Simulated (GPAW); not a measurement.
# Near-edge structure at the N K edge of SrN2 (I4/mmm), part 2 of 3

What does one-electron theory with a core hole give for the N K edge of SrN2 (I4/mmm)?

GPAW 26.7.0; X-ray absorption from dipole matrix elements to empty bands, plane-wave PAW LDA.

So far. Step 2 (Ground state of the crystal): The mesh shows no gap, so the system is treated as a metal and the core electron is put at the Fermi level (neutral cell). Step 3 (Spectrum without a core hole, N atom 2): Main maxima below 24 eV (height): 0.6 eV (3.58), 6.2 eV (2.21), 11.6 eV (0.77) and 16.2 eV (1.29). A K edge sees empty p states on the absorber.

## (5) Spectrum with XCH, N atom 2

The holes are 6.3 Å apart. In GPAW the data set carries the hole's charge, so charge=0 means a charged cell and charge=-1 a neutral one. The excited electron is kept in the cell, where it fills the lowest empty states and screens the hole. After the field has converged, empty bands are computed with the density fixed and the dipole matrix elements are summed.

xas.py reads:

```python
import numpy as np
from ase import Atoms
from ase.parallel import parprint, paropen
from gpaw import GPAW, PW, FermiDirac, Mixer, MixerDif, setup_paths
from gpaw.test import gen
setup_paths.insert(0, '.')
gen('N', name='fch1s', xcname='LDA', corehole=(1, 0, 1), write_xml=True)
from gpaw.mpi import world
world.barrier()

atoms = Atoms('Sr5N10',
    cell=[[0, 0, -6.2826],
     [1.90595, 5.71785, -3.1413],
     [5.71785, -1.90595, -3.1413]],
    scaled_positions=[[0, 0, 0],
     [0.2, 0.4, 0.2],
     [0.6, 0.2, 0.6],
     [0.4, 0.8, 0.4],
     [0.8, 0.6, 0.8],
     [0.4024, 0, 0],
     [0.6024, 0.4, 0.2],
     [0.0024, 0.2, 0.6],
     [0.8024, 0.8, 0.4],
     [0.2024, 0.6, 0.8],
     [0.5976, 0, 0],
     [0.7976, 0.4, 0.2],
     [0.1976, 0.2, 0.6],
     [0.9976, 0.8, 0.4],
     [0.3976, 0.6, 0.8]],
    pbc=True)
atoms.calc = calc = GPAW(legacy_gpaw=True, mode=PW(500, force_complex_dtype=True), xc='LDA', setups={5: 'fch1s'},
    kpts={'size': (3, 3, 3), 'gamma': True}, occupations=FermiDirac(0.1),
    charge=-1, mixer=Mixer(0.1, 5, 50), maxiter=150,
    convergence={'density': 0.0001, 'eigenstates': 1e-6}, txt='scf.txt')
energy = atoms.get_potential_energy() + calc.get_reference_energy()
ef = calc.get_fermi_level()
out = dict(energy=energy, fermi=ef, forces=atoms.get_forces().tolist())
parprint(f'all-electron energy {energy:.4f} eV, Fermi level {ef:.4f} eV')
ev = np.array([[calc.get_eigenvalues(k, s) for k in range(len(calc.get_ibz_k_points()))] for s in range(calc.get_number_of_spins())])
out['homo'], out['lumo'], out['counts'] = ev[ev < ef].max(), ev[ev > ef].min(), sorted(set((ev < ef).sum((0, 2)).tolist()))
out['filled'] = (ev[:, 0] < ef).sum(1).tolist()

from ase.units import Ha
from gpaw.xas import dipole_matrix_elements
nb = int(calc.get_number_of_electrons() / 2) + 138
top, nb = nb, nb + 8 + nb // 12
nscf = calc.fixed_density(kpts={'size': (4, 4, 4), 'gamma': True}, nbands=nb,
    convergence={'bands': top, 'eigenstates': 5e-3}, maxiter=60, txt='nscf.txt')
cell = atoms.cell.array
ops = [cell.T @ U.T @ np.linalg.inv(cell.T) for U in nscf.wfs.kd.symmetry.op_scc]
E = np.arange(-6, 34, 0.1)
fwhm = np.interp(E, [4, 25], [0.9, 3.5])
Y, X, zero, highest = 0, 0, 1e9, 1e9
for spin in range(nscf.get_number_of_spins()):
    wfs = nscf.wfs
    mine = wfs.bd.get_slice()  # this rank's bands
    A = dipole_matrix_elements(wfs.setups[5])
    eps = np.zeros((wfs.kd.nibzkpts, nb))
    d = np.zeros((3, A.shape[1], wfs.kd.nibzkpts, nb), complex)
    for kpt in wfs.kpt_u:
        if kpt.s == spin and 5 in kpt.P_ani:
            eps[kpt.k, mine] = kpt.eps_n * Ha
            d[:, :, kpt.k, mine] = (kpt.weight * wfs.nspins / 2) ** 0.5 * np.inner(A, kpt.P_ani[5])
    world.sum(eps)
    world.sum(d)
    T = np.einsum('amkn,bmkn->abkn', d, d.conj()).real
    T = sum(np.einsum('ai,ijkn,bj->abkn', R, T, R) for R in ops) / len(ops)
    empty = eps > ef
    zero, highest = min(zero, eps[empty].min()), min(highest, eps[:, top - 1].min())
    lines = [(eps, T, empty)] if spin == 0 else lines + [(eps, T, empty)]
for eps, T, empty in lines:
    f = np.einsum('aakn->akn', T).reshape(3, -1)
    x = eps.ravel() - zero
    w = np.interp(x, E, fwhm) / 2.35482
    g = np.exp(-0.5 * ((E[:, None] - x) / w) ** 2) / (w * (2 * np.pi) ** 0.5)
    Y = Y + (f * empty.ravel()) @ g.T
    X = X + (f * ~empty.ravel()) @ g.T
out.update(E=E.round(2).tolist(), xas=Y.tolist(), xes=X.tolist(), zero=zero, valid=highest - zero, nk=len(eps), nb=nb)
for i in range(0, len(E), 10):
    parprint(f'{E[i]:7.2f}', *(f'{v:10.3e}' for v in Y[:, i]))
import json
with paropen('out.json', 'w') as f:
    json.dump(out, f)
```

Started as:

```bash
OMP_NUM_THREADS=1 mpirun -n 4 gpaw python xas.py
```

Numbers of over 12 decimals in the logs are rounded to 6 here.

The program printed:

```text
Input parameters:
  charge: -1
  convergence: {density: 0.0001,
                eigenstates: 1e-06}
  kpts: {gamma: True,
         size: (3, 3, 3)}
  maxiter: 150
  mixer: {backend: pulay,
          beta: 0.1,
          method: separate,
          nmaxold: 5,
          weight: 50}
  mode: {ecut: 500.0,
         force_complex_dtype: True,
         name: pw}
  occupations: {fixmagmom: False,
                name: fermi-dirac,
                width: 0.1}
  setups: {5: fch1s}

Initialize ...

[... PAW data sets ...]

Reference energy: -446275.679506  # eV

Spin-paired calculation

[... convergence settings ...]
Symmetries present (total): 4
  [... symmetry matrices ...]

27 k-points: 3 x 3 x 3 Monkhorst-Pack grid
6 k-points in the irreducible part of the Brillouin zone
       k-points in crystal coordinates                weights
   0:     0.00000000    0.00000000    0.00000000          1/27
   1:     0.00000000    0.33333333    0.00000000          4/27
   2:     0.00000000    0.33333333    0.33333333          4/27
   3:     0.33333333   -0.33333333   -0.33333333          2/27
   4:     0.33333333    0.33333333   -0.33333333          8/27
   5:     0.33333333    0.33333333    0.33333333          8/27

Wave functions: Plane wave expansion
  Cutoff energy: 500.000 eV
  Number of coefficients (min, max): 5772, 5823
  Pulay-stress correction: 0.000000 eV/Ang^3 (de/decut=0.000000)
  Using FFTW library
  Wavefunction extrapolation:
    Improved wavefunction reuse through dual PAW basis

Occupation numbers: Fermi-Dirac:
  width: 0.1000  # eV

Eigensolver
   Davidson(niter=2)

Densities:
  Coarse grid: 36*36*36 grid
  Fine grid: 72*72*72 grid
  Total Charge: 0.000000

Density mixing:
  Method: separate
  Backend: pulay
  Linear mixing parameter: 0.1
  old densities: 5
  Width of damping distribution: 1.1
  Damping of long wavelength oscillations: 50

[... Hamiltonian set-up ...]
Number of atoms: 15
Number of atomic orbitals: 65
Number of bands in calculation: 65
Number of valence electrons: 101
Bands to converge: occupied

... initialized

Initializing position-dependent things.

Density initialized from atomic densities
Creating initial wave functions:
  65 bands from LCAO basis set

       Sr

       N     Sr  N

       N         N Sr
             N         N
             N         N
                 SrN

                   N   Sr

Atomic positions and initial magnetic moments

Positions:
   0 Sr     0.000000    0.000000    0.000000    ( 0.0000,  0.0000,  0.0000)
   1 Sr     1.905950    1.905950   -3.141300    ( 0.0000,  0.0000,  0.0000)
   2 Sr     3.811900    0.000000   -6.282600    ( 0.0000,  0.0000,  0.0000)
   3 Sr     3.811900    3.811900   -6.282600    ( 0.0000,  0.0000,  0.0000)
   4 Sr     5.717850    1.905950   -9.423900    ( 0.0000,  0.0000,  0.0000)
   5 N      0.000000    0.000000   -2.528118    ( 0.0000,  0.0000,  0.0000)
   6 N      1.905950    1.905950   -5.669418    ( 0.0000,  0.0000,  0.0000)
[...]
12 N      3.811900    0.000000   -3.754482    ( 0.0000,  0.0000,  0.0000)
  13 N      3.811900    3.811900  -10.037082    ( 0.0000,  0.0000,  0.0000)
  14 N      5.717850    1.905950   -6.895782    ( 0.0000,  0.0000,  0.0000)

Unit cell:
           periodic     x           y           z      points  spacing
  1. axis:    yes    0.000000    0.000000   -6.282600    36     0.1405
  2. axis:    yes    1.905950    5.717850   -3.141300    36     0.1674
  3. axis:    yes    5.717850   -1.905950   -3.141300    36     0.1674

  Lengths:   6.282600   6.796633   6.796633
  Angles:   77.665731  62.471826  62.471826

Effective grid spacing dv^(1/3) = 0.1698

iter:   1  -135.269417
iter:   2  -127.456498   -0.59  -1.00
iter:   3  -124.355054   -0.55  -1.10
iter:   4  -120.557143   -1.38  -1.16
iter:   5  -119.669853   -1.79  -1.28
iter:   6  -120.878600   -1.16  -1.40
iter:   7  -120.608323   -1.71  -1.46
iter:   8  -120.385745   -2.45  -1.58
iter:   9  -119.845348   -1.92  -1.61
iter:  10  -119.308039   -1.94  -1.67
iter:  11  -119.127077   -2.29  -1.94
iter:  12  -119.116150   -2.57  -2.33
iter:  13  -119.118733c  -3.37  -2.40
iter:  14  -119.109609c  -4.03  -2.50
iter:  15  -119.108851c  -4.86  -2.77
iter:  16  -119.108290c  -4.32  -2.91
iter:  17  -119.108218c  -5.17  -3.21
iter:  18  -119.108211c  -5.93  -3.42
iter:  19  -119.108186c  -5.98  -3.52
iter:  20  -119.108176c  -6.87c -3.66
iter:  21  -119.108175c  -6.21c -3.74
iter:  22  -119.108164c  -7.12c -4.28c

Converged after 22 iterations.

Dipole moment: (0.000000, -0.000000, 0.164063) |e|*Ang

Energy contributions relative to reference atoms: (reference = -446275.679506)

Kinetic:        +70.874120
Potential:      -58.489542
External:        +0.000000
XC:            -128.892433
Entropy (-ST):   -0.297693
Local:           -2.451463
SIC:             +0.000000
--------------------------
Free energy:   -119.257011
Extrapolated:  -119.108164

Showing only first 2 kpts
 Kpt  Band  Eigenvalues  Occupancy
  0    48      6.06014    1.99999
  0    49      6.20567    1.99995
  0    50      6.20567    1.99995
  0    51      7.99228    0.00141

  1    48      6.57417    1.99804
  1    49      6.75994    1.98748
  1    50      7.35165    0.59886
[...]
Fermi level: 7.26665

No gap
No difference between direct/indirect transitions

Forces in eV/Ang:
  0 Sr    0.00000    0.00000    0.58684
  1 Sr   -0.23236   -0.23230   -0.13649
  2 Sr    0.23230   -0.23236   -0.13649
  3 Sr   -0.23230    0.23236   -0.13649
  4 Sr    0.23236    0.23230   -0.13649
  5 N     0.00000   -0.00000    6.53458
  6 N     0.05936    0.11215    0.75221
[...]
12 N     0.09165   -0.00462   -0.72045
 13 N    -0.09165    0.00462   -0.72045
 14 N     0.00462    0.09165   -0.72045
Scalar-relativistic atomic LDA calculation for N (Nitrogen, Z=7)
Core hole in 1s state (1s occupation: 1.0)
300 radial gridpoints.
|------------------------------------------------|
|------------------------------------------------|
[... the atom generator's iteration count ...]

Energy contributions:
-------------------------
Kinetic:      +38.530757
XC:            -4.452581
Potential:    -72.816894
-------------------------
Total:        -38.738717

state      eigenvalue         ekin         rmax
-----------------------------------------------
1s^1.0 :   -16.643762    23.347388        0.145
2s^2.0 :    -1.332146     3.154276        0.915
2p^3.0 :    -0.925852     2.958273        0.782
-----------------------------------------------
(units: Bohr and Hartree)

Generating PAW setup
Kinetic energy of the core from tauc = 23.362075
Cutoffs:
rc(s)=1.140
rc(p)=1.000
rc(d)=1.090
rc(vbar)=1.120
rc(comp)=1.090
rc(nct)=1.140

Kinetic energy of the core states: 23.347388
Charge: 1.0
Core electrons: 1.0
Valence electrons: 5.0
Pseudo-core charge: 0.003881
Shape function alpha=8.417
Pseudo-electron charge 4.904142
state    eigenvalue         norm
--------------------------------
2s(2) :    -1.332146     1.098259
*s    :    -0.332146
2p(3) :    -0.925852     0.901248
*p    :     0.074148
*d    :     0.000000
--------------------------------

Diagonalizing with gridspacing h=0.050

state   all-electron     PAW
-------------------------------
2s:      -1.332146    -1.333594
2p:      -0.925852    -0.929974
*d:                   -0.063788
*f:                   -0.013854
-------------------------------
<dir> UserWarning: Initial realspace grid (35,36,36) inconsistent with symmetries.
  warnings.warn(
<dir> UserWarning: Using symmetrized grid: (36,36,36).

  warnings.warn('Using symmetrized grid: ({},{},{}).\n'.format(*N_c))
<dir> UserWarning: Initial realspace grid (35,36,36) inconsistent with symmetries.
  warnings.warn(
<dir> UserWarning: Initial realspace grid (35,36,36) inconsistent with symmetries.
  warnings.warn(
<dir> UserWarning: Initial realspace grid (35,36,36) inconsistent with symmetries.
  warnings.warn(
<dir> UserWarning: Using symmetrized grid: (36,36,36).

  warnings.warn('Using symmetrized grid: ({},{},{}).\n'.format(*N_c))
<dir> UserWarning: Using symmetrized grid: (36,36,36).

  warnings.warn('Using symmetrized grid: ({},{},{}).\n'.format(*N_c))
<dir> UserWarning: Using symmetrized grid: (36,36,36).

  warnings.warn('Using symmetrized grid: ({},{},{}).\n'.format(*N_c))
all-electron energy -446394.7877 eV, Fermi level 7.2667 eV
[...]
31.00  8.565e-05  8.565e-05  5.122e-05
  32.00  8.481e-05  8.481e-05  5.491e-05
  33.00  8.280e-05  8.280e-05  5.409e-05
```

The job ended after 78 s (4 MPI ranks of Intel Xeon Platinum 8488C (Sapphire Rapids), shared host; peak memory 0.43 GiB).

The N K spectrum, N atom 2, excited-electron core hole (neutral cell) (energy from the lowest empty level; intensity scaled to a mean of 1 over the first 20 eV; polarised curves are means over the symmetry-equivalent atoms):

```tsv
E (eV)	isotropic	ε ⊥ c	ε ∥ c
-2.0	0.00	0.00	0.00
-1.0	0.03	0.04	0.00
0.0	2.24	3.35	0.04
1.0	1.04	1.55	0.01
2.0	0.06	0.08	0.02
3.0	0.33	0.44	0.10
4.0	0.72	0.99	0.17
5.0	1.56	2.16	0.37
6.0	2.01	2.28	1.49
7.0	0.83	0.66	1.16
8.0	0.34	0.25	0.51
9.0	0.45	0.36	0.62
10.0	0.79	0.53	1.32
11.0	1.21	0.65	2.34
12.0	1.22	0.53	2.60
13.0	1.29	0.31	3.23
14.0	1.60	0.32	4.17
15.0	1.34	0.46	3.09
16.0	0.98	0.64	1.64
17.0	0.86	0.79	1.01
18.0	0.80	0.87	0.65
19.0	0.78	0.94	0.47
20.0	0.71	0.83	0.46
21.0	0.57	0.59	0.54
22.0	0.55	0.45	0.73
23.0	0.63	0.46	0.99
24.0	0.75	0.54	1.18
25.0	0.83	0.64	1.21
26.0	0.83	0.71	1.06
27.0	0.75	0.72	0.81
28.0	0.66	0.70	0.57
29.0	0.60	0.69	0.43
```

Main maxima below 24 eV (height): 0.3 eV (2.78), 5.8 eV (2.06), 11.5 eV (1.28) and 14.1 eV (1.61). 

The total-energy difference is 402.44 eV. One term is added: -7.76 eV, since the hole is spin-paired here and a spin-polarised one costs that much less in the free atom (computed apart). The photon energy is then 394.68 eV. The functional leaves an error in such absolute values: in the free atom LDA prices this hole 3.5 eV below PBE (computed apart), and PBE is itself good to a few eV.

## (6) Spectrum with HCH, N atom 2

The holes are 6.3 Å apart. The data set carries half a charge, which charge=0 leaves uncompensated but for the background. Half a hole is Slater's transition state, a compromise that weakens the attraction. After the field has converged, empty bands are computed with the density fixed and the dipole matrix elements are summed.

Changed against the first core-hole run: core hole from full to half.

Changes to xas.py since step 5:

```diff
@@ -6,3 +6,3 @@
 setup_paths.insert(0, '.')
-gen('N', name='fch1s', xcname='LDA', corehole=(1, 0, 1), write_xml=True)
+gen('N', name='hch1s', xcname='LDA', corehole=(1, 0, 0.5), write_xml=True)
 from gpaw.mpi import world
@@ -30,5 +30,5 @@
     pbc=True)
-atoms.calc = calc = GPAW(legacy_gpaw=True, mode=PW(500, force_complex_dtype=True), xc='LDA', setups={5: 'fch1s'},
+atoms.calc = calc = GPAW(legacy_gpaw=True, mode=PW(500, force_complex_dtype=True), xc='LDA', setups={5: 'hch1s'},
     kpts={'size': (3, 3, 3), 'gamma': True}, occupations=FermiDirac(0.1),
-    charge=-1, mixer=Mixer(0.1, 5, 50), maxiter=150,
+    charge=0, mixer=Mixer(0.1, 5, 50), maxiter=150,
     convergence={'density': 0.0001, 'eigenstates': 1e-6}, txt='scf.txt')
```

The program printed:

```text
Input parameters:
  convergence: {density: 0.0001,
                eigenstates: 1e-06}
  kpts: {gamma: True,
         size: (3, 3, 3)}
  maxiter: 150
  mixer: {backend: pulay,
          beta: 0.1,
          method: separate,
          nmaxold: 5,
          weight: 50}
  mode: {ecut: 500.0,
         force_complex_dtype: True,
         name: pw}
  occupations: {fixmagmom: False,
                name: fermi-dirac,
[...]
warnings.warn(
<dir> UserWarning: Using symmetrized grid: (36,36,36).

  warnings.warn('Using symmetrized grid: ({},{},{}).\n'.format(*N_c))
<dir> UserWarning: Using symmetrized grid: (36,36,36).

  warnings.warn('Using symmetrized grid: ({},{},{}).\n'.format(*N_c))
all-electron energy -446606.2328 eV, Fermi level 7.1965 eV
[...]
32.00  9.595e-05  9.595e-05  6.717e-05
  33.00  9.499e-05  9.499e-05  6.589e-05
[key lines of the parts left out:]
Converged after 23 iterations.
Dipole moment: (0.000000, -0.000000, 0.072053) |e|*Ang
Free energy:   -113.374470
Fermi level: 7.19647
```

Run time: 77 s. Hardware: 4 MPI ranks; peak memory 0.43 GiB.

```tsv
E (eV)	first run	this run
-2.0	0.00	0.00
-1.0	0.03	0.01
0.0	2.24	2.00
1.0	1.04	1.99
2.0	0.06	0.08
3.0	0.33	0.24
4.0	0.72	0.59
5.0	1.56	1.16
6.0	2.01	2.09
7.0	0.83	1.21
8.0	0.34	0.40
9.0	0.45	0.37
10.0	0.79	0.55
11.0	1.21	0.85
12.0	1.22	0.96
13.0	1.29	0.93
14.0	1.60	1.29
15.0	1.34	1.45
16.0	0.98	1.26
17.0	0.86	1.05
18.0	0.80	0.87
19.0	0.78	0.80
20.0	0.71	0.74
21.0	0.57	0.60
22.0	0.55	0.53
23.0	0.63	0.57
24.0	0.75	0.68
25.0	0.83	0.78
26.0	0.83	0.82
27.0	0.75	0.78
28.0	0.66	0.69
29.0	0.60	0.62
```

Against the first run the r.m.s. difference is 25 %. The highest intensity below 16 eV goes from 0.3 eV (2.78) to 0.5 eV (3.39).

## (7) Reference energy of the supercell

The cell and mesh change for the next run, so it gets a reference energy of its own.

scf.py reads:

```python
import numpy as np
from ase import Atoms
from ase.parallel import parprint, paropen
from gpaw import GPAW, PW, FermiDirac, Mixer, MixerDif, setup_paths
from gpaw.test import gen
setup_paths.insert(0, '.')
gen('N', name='nch1s', xcname='LDA', corehole=(1, 0, 0), write_xml=True)
from gpaw.mpi import world
world.barrier()

atoms = Atoms('Sr2N4',
    cell=[[-1.90595, 1.90595, 3.1413],
     [1.90595, -1.90595, 3.1413],
     [3.8119, 3.8119, 0]],
    scaled_positions=[[0, 0, 0],
     [0.5, 0.5, 0.5],
     [0.5976, 0.5976, 0],
     [0.0976, 0.0976, 0.5],
     [0.4024, 0.4024, 0],
     [0.9024, 0.9024, 0.5]],
    pbc=True)
atoms.calc = calc = GPAW(legacy_gpaw=True, mode=PW(500, force_complex_dtype=True), xc='LDA', setups={2: 'nch1s'},
    kpts={'size': (4, 4, 3), 'gamma': True}, occupations=FermiDirac(0.1),
    charge=0, mixer=Mixer(0.1, 5, 50), maxiter=150,
    convergence={'density': 0.0001, 'eigenstates': 1e-6}, txt='scf.txt')
energy = atoms.get_potential_energy() + calc.get_reference_energy()
ef = calc.get_fermi_level()
out = dict(energy=energy, fermi=ef, forces=atoms.get_forces().tolist())
parprint(f'all-electron energy {energy:.4f} eV, Fermi level {ef:.4f} eV')
ev = np.array([[calc.get_eigenvalues(k, s) for k in range(len(calc.get_ibz_k_points()))] for s in range(calc.get_number_of_spins())])
out['homo'], out['lumo'], out['counts'] = ev[ev < ef].max(), ev[ev > ef].min(), sorted(set((ev < ef).sum((0, 2)).tolist()))
out['filled'] = (ev[:, 0] < ef).sum(1).tolist()
import json
with paropen('out.json', 'w') as f:
    json.dump(out, f)
```

Started as:

```bash
OMP_NUM_THREADS=1 mpirun -n 4 gpaw python scf.py
```

The program printed:

```text
Input parameters:
  convergence: {density: 0.0001,
                eigenstates: 1e-06}
  kpts: {gamma: True,
         size: (4, 4, 3)}
  maxiter: 150
  mixer: {backend: pulay,
          beta: 0.1,
          method: separate,
          nmaxold: 5,
          weight: 50}
  mode: {ecut: 500.0,
         force_complex_dtype: True,
         name: pw}
  occupations: {fixmagmom: False,
                name: fermi-dirac,
[...]
2s(2) :    -0.676924     1.071713
*s    :     0.323076
2p(3) :    -0.265967     0.952074
*p    :     0.734033
*d    :     0.000000
--------------------------------

Diagonalizing with gridspacing h=0.050

state   all-electron     PAW
-------------------------------
2s:      -0.676924    -0.677975
2p:      -0.265967    -0.268121
*d:                    0.048644
*f:                    0.076426
-------------------------------
all-electron energy -178718.9755 eV, Fermi level 7.2669 eV
[key lines of the parts left out:]
Converged after 20 iterations.
Dipole moment: (-0.000000, -0.000000, -0.000000) |e|*Ang
Free energy:    -42.047561
Fermi level: 7.26692
```

The job ended after 7.9 s (4 MPI ranks; peak memory 0.19 GiB; 31 s of CPU time).

[end of part 2 of 3]

[Banner, clock and machine lines of the logs are left out without a mark of their own.]

[Logs are printed without paths, hosts, clocks, repeated set-up lines and the standing remarks that a program may print on its own settings, such as how far it seeks lower states.]

[Hosts, paths, dates, database ids (printed as entryN), source tags and the programs' standing remarks are cut or masked in the printed files.]

[Lists of maxima count a maximum above −3 eV only where it reaches 4 % of the highest in the window and stands out from its surroundings by 2 % of it (1.5 % where it reaches 55 %); shoulders and weaker maxima are passed over, and of the rest the first, up to two pre-edge ones and the few strongest are named.]
